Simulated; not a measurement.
## Starting-point dependence of the GW gap of CeO2 (Fm-3m)

How much of the starting functional survives in the G0W0 gap of CeO2 (Fm-3m)?

Main program and level: unnamed code; G0W0 on several functionals, plane waves, PAW.

In doubt: the elements are of a kind flagged for part-filled d or f shells, though by formal charges that shell is empty here, so the flag may not apply.

## Step 1: The structure

The structure is cubic, space group Fm-3m (No. 225). The conventional cell has a = 5.407 Å, b = 5.407 Å, c = 5.407 Å, α = 90.00°, β = 90.00°, γ = 90.00°. Nearest to Ce lie 8 O at 2.34 Å. Nearest to O lie 4 Ce at 2.34 Å. Farther neighbours and most contacts between anions are not listed.

The cell and positions come from the Crystallography Open Database and are kept as given unless a step says otherwise. Spin-orbit coupling is left out unless a step names it.

## Step 2: G0W0 on LDA

G0W0 replaces the xc potential by the self-energy, built once from these orbitals. Only a window of levels is corrected, while the sums run over the empty bands that the input names. This step takes PAW set soft_1 files.

This step: G0W0 on LDA, plane waves, PAW; PAW set soft_1.

File input.yaml:

```yaml
crystal:
  lattice:
    - [0.0, 2.70365, 2.70365]
    - [2.70365, 0.0, 2.70365]
    - [2.70365, 2.70365, 0.0]
  atoms:
    - { symbol: Ce, position: [0.0, 0.0, 0.0] }
    - { symbol: O, position: [0.25, 0.25, 0.25] }
    - { symbol: O, position: [0.75, 0.75, 0.75] }
kpoints:
  mp_grid: { grid: [6, 6, 6] }
hamiltonian:
  xc: lda
  pseudopotentials: { kind: paw, paw: { folder: soft_1 }, xc_functional: pbe }
scf:
  occupations: { method: fixed }
gw:
  n_empty_bands: 89
  ecut_chi: 100
  qp_bands: [v2, c2]
  qp_kpoints: band_edges
  screening: { model: contour_deformation }
```

The run is started by

```console
dft run input.yaml --threads 3 --pin off --max-ram 92160MiB --backend cuda --events-out ev --progress --plain --runs-dir out --devices 1 --max-vram 13GiB
```

Numbers of over 12 decimals in the logs are rounded to 6 here.

What it wrote:

```text
GPUs: using 1 of 1 available (devices: 1).
Engine: dft, x86_64-unknown-linux-gnu
Pseudopotentials: kind: paw
Pseudopotential: Ce, paw, valence charge 12, recommended cutoff 420 eV (normal), soft_1/Ce.paw
Pseudopotential: O, paw, valence charge 6, recommended cutoff 420 eV (normal), soft_1/O.paw
Functional definition: SPW92
  exchange = slater_x
  correlation = pw_c
device memory: the entry about to start is reckoned to put 0.5 GiB on a device that reports 55.5 GiB free (of which the cap on the GPU budget leaves the run 13.0 GiB)
GPU FFT provider: cuFFT
GPU libraries: cuBLAS 13.8.2, cuFFT 12.4.0, cuSOLVER 12.3.4
Crystal: 3 atoms, lattice volume = 39.526 Å³
Basis set: ecut = 420 eV, 749 PW (Γ)
Bands: 16, of which v1, the nominal top of the filled ones, is band 12 counted from 1 (11 counted from 0)
Symmetry: 48 space group operations
Space group: Fm-3m (ITA 225), of the structure as read, at distance tolerance 3.4e-5 Å
k-points: 16 of 216
Non-local potential: Ce, projectors of the file, l = 0: 3, l = 1: 2, l = 2: 2, l = 3: 3
Non-local potential: O, projectors of the file, l = 0: 2, l = 1: 2, l = 2: 1
PAW form: soft (Blöchl's): semilocal exchange-correlation on the pseudo side does not see the compensation charge
PAW frozen core: Ce, regenerated for the run's functional, and the local potential with it (the file was generated under x = pbe(κ = 0.804, μ = 0.219515), c = pbe(β = 0.066725))
PAW frozen core: O, regenerated for the run's functional, and the local potential with it (the file was generated under x = pbe(κ = 0.804, μ = 0.219515), c = pbe(β = 0.066725))
PAW one-centre angular grid: Ce, 590 points (default); XC on 64 Gauss nodes
PAW one-centre angular grid: O, 110 points (default); XC on 64 Gauss nodes
Initial density: superposition of atomic densities (chi_scale 0.1, normalization cell, long waves kept (reshape's long-wave potential 0.00 eV rms))
Initial wavefunctions: pseudopotential atomic-orbital guess
GPU buffer pool allocated for 19683 grid points (all kernels)
GPU transforms: local potential and band sums: pruned to the plane-wave sphere, on 25×25×25
Functional: x = slater, c = lda
SCF iter   1: F=—  HF=-7514.013863 eV  |F-HF|=—  |Δ(HF+E_count)|=         —  Δρ=5.56e-2  dr2=9.89e-1  ethr=3.10e-3  ⟨swp⟩=4.0  Hψ=1098  notcnv=0  defer=13
preconditioner: auto → none  [insulator: Δε(μ)=1.861 eV  Ē_g=9.990 eV  n_scr=14 (ndim 8)  ℏωp=27.7 eV  f_vac=0.000  ε∞_Penn≈8.7]
SCF iter   2: F=—  HF=-7514.138597 eV  |F-HF|=—  |Δ(HF+E_count)|=   1.25e-1  Δρ=6.95e-2  dr2=2.02e0  ethr=3.10e-3  ⟨swp⟩=2.2  Hψ=568  notcnv=0  recentre
SCF iter   3: F=—  HF=-7513.925377 eV  |F-HF|=—  |Δ(HF+E_count)|=   2.13e-1  Δρ=4.75e-2  dr2=9.70e-1  ethr=3.10e-3  ⟨swp⟩=3.4  Hψ=918  notcnv=0  defer=9
SCF iter   4: F=—  HF=-7513.819191 eV  |F-HF|=—  |Δ(HF+E_count)|=   1.06e-1  Δρ=1.46e-2  dr2=7.53e-2  ethr=3.10e-3  ⟨swp⟩=2.0  Hψ=412  notcnv=0  defer=3
SCF iter   5: F=—  HF=-7513.811166 eV  |F-HF|=—  |Δ(HF+E_count)|=   8.03e-3  Δρ=2.69e-3  dr2=1.88e-3  ethr=3.14e-4  ⟨swp⟩=2.9  Hψ=406  notcnv=0  defer=13
SCF iter   6: F=—  HF=-7513.811715 eV  |F-HF|=—  |Δ(HF+E_count)|=   5.50e-4  Δρ=1.10e-3  dr2=4.40e-4  ethr=7.85e-6  ⟨swp⟩=3.4  Hψ=469  notcnv=0  defer=25
SCF iter   7: F=—  HF=-7513.811656 eV  |F-HF|=—  |Δ(HF+E_count)|=   5.92e-5  Δρ=1.72e-4  dr2=9.09e-6  ethr=1.83e-6  ⟨swp⟩=2.0  Hψ=344  notcnv=0  defer=27
SCF iter   8: F=-7513.811655 eV  HF=-7513.811655 eV  |F-HF|=1.06e-8  |Δ(HF+E_count)|=   1.18e-6  Δρ=1.65e-5  dr2=6.20e-8  ethr=4.17e-10  ⟨swp⟩=4.9  Hψ=1274  notcnv=0
SCF 1 converged in 8 iterations: F = -7513.811655 eV  dr2 = 6.20e-8
  greatest PAW one-centre occupation: 0.982 electrons in one spin orbital (limit 2), on the Ce atom at site 0 (counted from 0), in its partial waves of l = 0
device memory: the entry about to start is reckoned to put 0.5 GiB on a device that reports 59.5 GiB free (of which the cap on the GPU budget leaves the run 13.0 GiB)
NSCF: frozen V_eff on 16 k-points, pencils in batches of 32, up to order 64
the band table was solved once the SCF had ended and its energy, with any forces and stress, was formed, with the checks that follow a solve (1383 applications of the Hamiltonian). They found nothing against the state; the energy, forces and stress were not computed again (output.eigenvalues in the input reference)
device memory: the entry about to start is reckoned to put 1.6 GiB on a device that reports 59.9 GiB free (of which the cap on the GPU budget leaves the run 13.0 GiB)
NSCF: frozen V_eff on 16 k-points
G₀W₀ screening: q 1/16
[... further progress lines ...]
device memory: the entry about to start is reckoned to put 0.3 GiB on a device that reports 53.4 GiB free (of which the cap on the GPU budget leaves the run 13.0 GiB)
NSCF: frozen V_eff on 1 k-points
device memory: the entry about to start is reckoned to put 0.3 GiB on a device that reports 52.4 GiB free (of which the cap on the GPU budget leaves the run 13.0 GiB)
NSCF: frozen V_eff on 1 k-points
SCF converged after 8 iterations
Free energy (F): -7513.811655 eV
Harris-Foulkes:  -7513.811655 eV  (|F-HF|=1.06e-8)
Internal energy: -7513.811655 eV  (E = F + TS)
E sigma→0 (E₀):  -7513.811655 eV
Fermi energy:    10.359065 eV
--- Per-component energies (eV) ---
  E_band       = 15.657840
[...]
gw.qp_kpoints: band_edges: 16 of 16 stored k-points solved, in 1 pass; an edge of the gap read off the rows below is read off those points alone
  `?` marks the rows in doubt; gw_qp.tsv's column doubts and the gw_qp event give each row's grounds
    ik  band        ε_KS         Σx   Σc(E_QP)       V_xc       Z   E_QP_lin       E_QP  E_QP is
     0    11      9.8312   -25.8808     3.3478   -23.0730  0.6779    10.3642    10.3713  root
     0    12      9.8312   -25.8808     3.3478   -23.0730  0.6779    10.3642    10.3713  root
     0    13     12.7128   -23.7137   -13.2462   -39.0187  0.5521    15.2976    14.7717  root ?
     0    14     12.7128   -23.7137   -13.2462   -39.0187  0.5521    15.2976    14.7717  root ?
     1    11      9.7373   -25.5159     3.5784   -22.3900  0.6795    10.1843    10.1898  root
     1    12      9.7373   -25.5159     3.5784   -22.3900  0.6795    10.1843    10.1898  root
     1    13     12.6849   -23.5851   -13.0906   -38.7099  0.5558    15.2642    14.7191  root ?
     1    14     12.6849   -23.5851   -13.0906   -38.7099  0.5558    15.2642    14.7191  root ?
     2    11      9.6390   -25.4471     3.7492   -22.0983  0.6806    10.0349    10.0394  root
     2    12      9.6390   -25.4471     3.7492   -22.0983  0.6806    10.0349    10.0394  root
     2    13     12.6138   -23.5939   -12.7931   -38.4354  0.5619    15.1995    14.6622  root ?
     2    14     12.6138   -23.5939   -12.7931   -38.4354  0.5619    15.1995    14.6622  root ?
     3    11      9.6603   -25.8559     3.6692   -22.6375  0.6803    10.1055    10.1110  root
     3    12      9.6603   -25.8559     3.6692   -22.6375  0.6803    10.1055    10.1110  root
     3    13     12.3963   -23.1596   -11.7142   -36.9448  0.5851    14.9752    14.4673  root ?
     3    14     12.5832   -23.7214   -12.7278   -38.5040  0.5632    15.1793    14.6380  root ?
     4    11     10.0353   -26.0733     3.3338   -23.2788  0.6820    10.5681    10.5746  root
     4    12     10.0353   -26.0733     3.3338   -23.2788  0.6820    10.5681    10.5746  root
     4    13     12.6240   -23.4276   -12.9975   -38.4696  0.5600    15.2201    14.6684  root ?
     4    14     12.7293   -23.6886   -13.1521   -38.9022  0.5524    15.2982    14.7908  root ?
     5    11     10.0343   -26.0095     3.5162   -22.9734  0.6851    10.5091    10.5144  root
     5    12     10.0693   -25.8689     3.7766   -22.4902  0.6875    10.4633    10.4672  root
     5    13     12.5564   -23.3852   -12.7454   -38.1895  0.5655    15.1597    14.6153  root ?
     5    14     12.6705   -23.6391   -12.7019   -38.3747  0.5603    15.2217    14.7042  root ?
     6    11      9.7151   -25.8049     3.7595   -22.4599  0.6826    10.1250    10.1297  root
     6    12     10.1143   -25.7983     4.1984   -21.8736  0.6920    10.3861    10.3881  root
     6    13     12.4583   -23.2082   -11.8125   -37.0816  0.5807    15.0129    14.5192  root ?
     6    14     12.5618   -23.6586   -12.6666   -38.3846  0.5649    15.1606    14.6211  root ?
     7    11      9.2926   -24.8927     4.1025   -21.0652  0.6771     9.5649     9.5676  root
     7    12     10.3327   -26.2426     3.7800   -22.8688  0.6921    10.7353    10.7389  root
     7    13     12.4958   -23.2918   -12.0956   -37.4478  0.5753    15.0591    14.5562  root ?
     7    14     12.6249   -23.7132   -12.8061   -38.5706  0.5608    15.2093    14.6762  root ?
     8    11      9.3505   -24.6757     4.0270   -20.9323  0.6767     9.6313     9.6341  root
     8    12     10.2369   -26.2555     3.3618   -23.4221  0.6860    10.7594    10.7652  root
     8    13     12.5938   -23.4177   -12.7330   -38.2002  0.5640    15.1785    14.6433  root ?
     8    14     12.6740   -23.6468   -13.0977   -38.7844  0.5560    15.2607    14.7139  root ?
     9    11     10.1987   -26.1252     3.7768   -22.7530  0.6897    10.5996    10.6034  root
     9    12     10.1987   -26.1252     3.7768   -22.7530  0.6897    10.5996    10.6034  root
     9    13     12.4790   -23.1117   -12.6408   -37.8248  0.5708    15.1016    14.5514  root ?
     9    14     12.6746   -23.6557   -12.5485   -38.2350  0.5612    15.2084    14.7053  root ?
    10    11      9.7741   -25.6279     4.1202   -21.8027  0.6862    10.0667    10.0692  root
    10    12     10.0613   -25.6597     4.3877   -21.4859  0.6923    10.2739    10.2752  root
    10    13     12.5003   -23.3411   -12.5498   -37.9569  0.5697    15.1085    14.5662  root ?
    10    14     12.5380   -23.5122   -12.1771   -37.7453  0.5716    15.0937    14.5939  root ?
    11    11      9.5464   -26.4427     3.8738   -23.0717  0.6729    10.0420    10.0492  root
    11    12     10.3547   -26.0198     4.2976   -21.9692  0.6970    10.6002    10.6016  root
    11    13     12.4684   -23.1489   -11.9336   -37.1316  0.5785    15.0167    14.5175  root ?
    11    14     12.6052   -23.8171   -12.6766   -38.5508  0.5626    15.1886    14.6624  root ?
    12    11      9.6582   -25.1637     4.7725   -20.4984  0.6833     9.7651     9.7655  root
    12    12      9.8299   -26.9643     3.4747   -24.1338  0.6746    10.4641    10.4740  root
    12    13     12.4183   -23.0251   -12.5249   -37.6335  0.5747    15.0550    14.5018  root ?
    12    14     12.5468   -23.8062   -12.4561   -38.3272  0.5671    15.1346    14.6117  root ?
    13    11      9.6262   -25.2934     4.1293   -21.4443  0.6835     9.9040     9.9064  root
    13    12     10.3591   -26.2337     3.8600   -22.7550  0.6932    10.7371    10.7403  root
    13    13     12.5013   -23.3587   -12.3820   -37.8044  0.5716    15.0904    14.5649  root ?
    13    14     12.6302   -23.6332   -12.6651   -38.3414  0.5622    15.1953    14.6733  root ?
    14    11      9.6019   -26.2528     3.8867   -22.8166  0.6789    10.0469    10.0525  root
    14    12     10.2122   -25.8260     4.3483   -21.7055  0.6948    10.4387    10.4401  root
    14    13     12.4627   -23.1814   -11.9111   -37.1455  0.5790    15.0151    14.5158  root ?
    14    14     12.5852   -23.7573   -12.6133   -38.4277  0.5642    15.1712    14.6423  root ?
    15    11      9.6971   -26.0487     4.1551   -22.2641  0.6783    10.0636    10.0676  root
    15    12      9.8023   -26.0167     4.1911   -22.1769  0.6804    10.1500    10.1536  root
    15    13     12.4924   -23.3723   -12.0564   -37.4840  0.5753    15.0514    14.5478  root ?
    15    14     12.5706   -23.4456   -12.5342   -38.0277  0.5664    15.1469    14.6184  root ?
```

Run time: 8.4 s. Hardware: 1 × NVIDIA H100 80GB HBM3 (shared by 6 runs) with 3 threads of AMD EPYC 7R13 (Zen 3), shared host; peak memory 1.1 GiB; 12 s of CPU time.

This step gave:

* bands summed: 101
* RPA ε∞ on this mesh (eigenvalues): 7.862, 7.862, 7.862
* plane waves in the screening matrix: 89
* q-points in the mesh: 216
* G0W0 gap on the mesh: 3.702 eV
* k of the valence top: 0, 0.1667, -0.1667
* k of the conduction bottom: 0, 0, -0.5
* starting gap on the mesh: 2.037 eV
* Z at the valence top: 0.6860
* Z at the conduction bottom: 0.5851
* least direct G0W0 gap on the computed points: 3.817 eV

The gap on the mesh goes from 2.04 eV to 3.70 eV, a correction of +1.66 eV, though a band edge has moved to another state. The program marks an edge row as in doubt.

## Step 3: G0W0 on PBEsol

The same correction from a different start measures what one shot leaves open.

This step: G0W0 on PBEsol, plane waves, PAW; PAW set soft_1.

Edit input.yaml of step 2 so:

```diff
@@ -12,3 +12,3 @@
 hamiltonian:
-  xc: lda
+  xc: pbesol
   pseudopotentials: { kind: paw, paw: { folder: soft_1 }, xc_functional: pbe }
```

What it wrote:

```text
GPUs: using 1 of 1 available (devices: 1).
[...]
GPU FFT provider: cuFFT
GPU libraries: cuBLAS 13.8.2, cuFFT 12.4.0, cuSOLVER 12.3.4
Crystal: 3 atoms, lattice volume = 39.526 Å³
Basis set: ecut = 420 eV, 749 PW (Γ)
Bands: 16, of which v1, the nominal top of the filled ones, is band 12 counted from 1 (11 counted from 0)
Symmetry: 48 space group operations
[...]
k-points: 16 of 216
[...]
GPU buffer pool allocated for 19683 grid points (all kernels)
[...]
SCF iter   1: F=—  HF=-7612.247386 eV  |F-HF|=—  |Δ(HF+E_count)|=         —  Δρ=5.48e-2  dr2=8.33e-1  ethr=3.10e-3  ⟨swp⟩=4.0  Hψ=1005  notcnv=0  defer=19
[...]
SCF iter   9: F=-7612.119531 eV  HF=-7612.119531 eV  |F-HF|=1.66e-8  |Δ(HF+E_count)|=   1.54e-6  Δρ=7.23e-6  dr2=1.59e-8  ethr=4.17e-10  ⟨swp⟩=5.0  Hψ=1193  notcnv=0
SCF 1 converged in 9 iterations: F = -7612.119531 eV  dr2 = 1.59e-8
[...]
NSCF: frozen V_eff on 16 k-points, pencils in batches of 32, up to order 64
[...]
NSCF: frozen V_eff on 16 k-points
G₀W₀ screening: q 1/16
[... further progress lines ...]
[...]
SCF converged after 9 iterations
Free energy (F): -7612.119531 eV
[...]
Internal energy: -7612.119531 eV  (E = F + TS)
E sigma→0 (E₀):  -7612.119531 eV
Fermi energy:    10.587642 eV
[...]
--- Band table (eV; the first three rows and the last of 16) ---
  k-point 0: bands = [... 8 lower, 6.7598, 10.0669, 10.0669, 10.0669, 12.9837, 12.9837, 12.9837, 13.2583]
[...]
0    14     12.9837   -23.6716   -13.0499   -38.6590  0.5538    15.4114    14.9212  root ?
     1    11      9.9720   -25.4993     3.6536   -22.1287  0.6814    10.2529    10.2551  root
     1    12      9.9720   -25.4993     3.6536   -22.1287  0.6814    10.2529    10.2551  root
     1    13     12.9548   -23.5410   -12.8641   -38.3475  0.5575    15.3765    14.8973  root ?
     1    14     12.9548   -23.5410   -12.8641   -38.3475  0.5575    15.3765    14.8973  root ?
     2    11      9.8711   -25.4268     3.8238   -21.8355  0.6825    10.1020    10.1036  root
     2    12      9.8711   -25.4268     3.8238   -21.8355  0.6825    10.1020    10.1036  root
     2    13     12.8802   -23.5521   -12.5623   -38.0787  0.5636    15.3087    14.8445  root ?
     2    14     12.8802   -23.5521   -12.5623   -38.0787  0.5636    15.3087    14.8445  root ?
     3    11      9.8906   -25.8284     3.7482   -22.3622  0.6822    10.1703    10.1725  root
     3    12      9.8906   -25.8284     3.7482   -22.3622  0.6822    10.1703    10.1725  root
     3    13     12.6584   -23.1318   -11.4763   -36.6246  0.5864    15.0758    14.6749  root ?
     3    14     12.8478   -23.6813   -12.4956   -38.1535  0.5649    15.2876    14.8244  root ?
[...]
14    11      9.8329   -26.2272     3.9580   -22.5534  0.6807    10.1147    10.1170  root
    14    12     10.4390   -25.8003     4.4098   -21.4563  0.6965    10.5048    10.5049  root
    14    13     12.7232   -23.1480   -11.6781   -36.8108  0.5805    15.1169    14.7079  root ?
    14    14     12.8484   -23.7217   -12.3883   -38.0838  0.5659    15.2788    14.8222  root ?
    15    11      9.9255   -25.9533     4.2685   -21.8729  0.6806    10.1125    10.1136  root
    15    12     10.0301   -26.0488     4.2097   -22.0474  0.6819    10.2370    10.2383  root
    15    13     12.7525   -23.3336   -11.8278   -37.1402  0.5770    15.1539    14.7314  root ?
    15    14     12.8362   -23.8005   -12.3071   -38.0810  0.5669    15.2642    14.8097  root ?
```

The job ended after 16 s (1 × NVIDIA H100 80GB HBM3 (shared by 6 runs) with 3 threads; peak memory 1.1 GiB; 25 s of CPU time).

This step gave:

| Item | Value |
| --- | --- |
| bands summed | 101 |
| RPA ε∞ on this mesh (eigenvalues) | 7.757, 7.757, 7.757 |
| plane waves in the screening matrix | 89 |
| q-points in the mesh | 216 |
| G0W0 gap on the mesh | 3.848 eV |
| k of the valence top | 0, 0.1667, -0.1667 |
| k of the conduction bottom | 0, 0, -0.5 |
| starting gap on the mesh | 2.071 eV |
| Z at the valence top | 0.6878 |
| Z at the conduction bottom | 0.5864 |
| least direct G0W0 gap on the computed points | 3.937 eV |

Against the run with 6×6×6 mesh, 89 empty bands, screening to 100 eV, PAW set soft_1 files on LDA, the gap moves by +0.15 eV, while the start moved by +0.03 eV.

## Step 4: G0W0 on PBE

This step: G0W0 on PBE, plane waves, PAW; PAW set soft_1.

Edit input.yaml of step 3 so:

```diff
@@ -12,4 +12,4 @@
 hamiltonian:
-  xc: pbesol
-  pseudopotentials: { kind: paw, paw: { folder: soft_1 }, xc_functional: pbe }
+  xc: pbe
+  pseudopotentials: { kind: paw, paw: { folder: soft_1 } }
 scf:
```

What it wrote:

```text
GPUs: using 1 of 1 available (devices: 1).
[...]
GPU FFT provider: cuFFT
GPU libraries: cuBLAS 13.8.2, cuFFT 12.4.0, cuSOLVER 12.3.4
Crystal: 3 atoms, lattice volume = 39.526 Å³
Basis set: ecut = 420 eV, 749 PW (Γ)
Bands: 16, of which v1, the nominal top of the filled ones, is band 12 counted from 1 (11 counted from 0)
Symmetry: 48 space group operations
[...]
k-points: 16 of 216
[...]
14    14     13.0002   -23.7346   -12.3431   -38.0245  0.5649    15.3846    14.9470  root ?
    15    11     10.0783   -26.0712     4.2653   -22.0263  0.6789    10.2973    10.2988  root
    15    12     10.1820   -26.0898     4.2610   -22.0479  0.6806    10.3996    10.4010  root
    15    13     12.9046   -23.3733   -11.7927   -37.1234  0.5755    15.2585    14.8620  root ?
    15    14     12.9851   -23.8133   -12.2572   -38.0180  0.5660    15.3680    14.9326  root ?
[key lines of the parts left out:]
SCF converged after 8 iterations
Free energy (F): -7716.016495 eV
Fermi energy:    10.732522 eV
```

Wall time 16 s (1 × NVIDIA H100 80GB HBM3 (shared by 6 runs) with 3 threads); peak memory 1 GiB; 25 s of CPU time.

Numbers from this step:

| Property | Result |
| --- | --- |
| bands summed | 101 |
| RPA ε∞ on this mesh (eigenvalues) | 7.652, 7.652, 7.652 |
| plane waves in the screening matrix | 89 |
| G0W0 gap on the mesh | 3.811 eV |
| k of the valence top | 0, 0.1667, -0.1667 |
| k of the conduction bottom | 0, 0, -0.5 |
| starting gap on the mesh | 2.082 eV |
| least direct G0W0 gap on the computed points | 3.896 eV |

Against the run with 6×6×6 mesh, 89 empty bands, screening to 100 eV, PAW set soft_1 files on PBEsol, the gap moves by −0.04 eV.

(Continued in part 2 of 2.)

[Paths, hosts, dates, memory and timing lines, banners, echoed tables and standing remarks are left out of the program output.]

[Logs are printed without paths, hosts, clocks, repeated set-up lines and the standing remarks that a program may print on its own settings, such as how far it seeks lower states.]

[Runs of the session that timed out or met a known fault of the program may be left out.]

[Cells called generated may have been cut or substituted from an entry of the Crystallography Open Database or the Materials Project.]

[Hosts, paths, dates, database ids (printed as entryN), source tags and the programs' standing remarks are cut or masked in the printed files.]
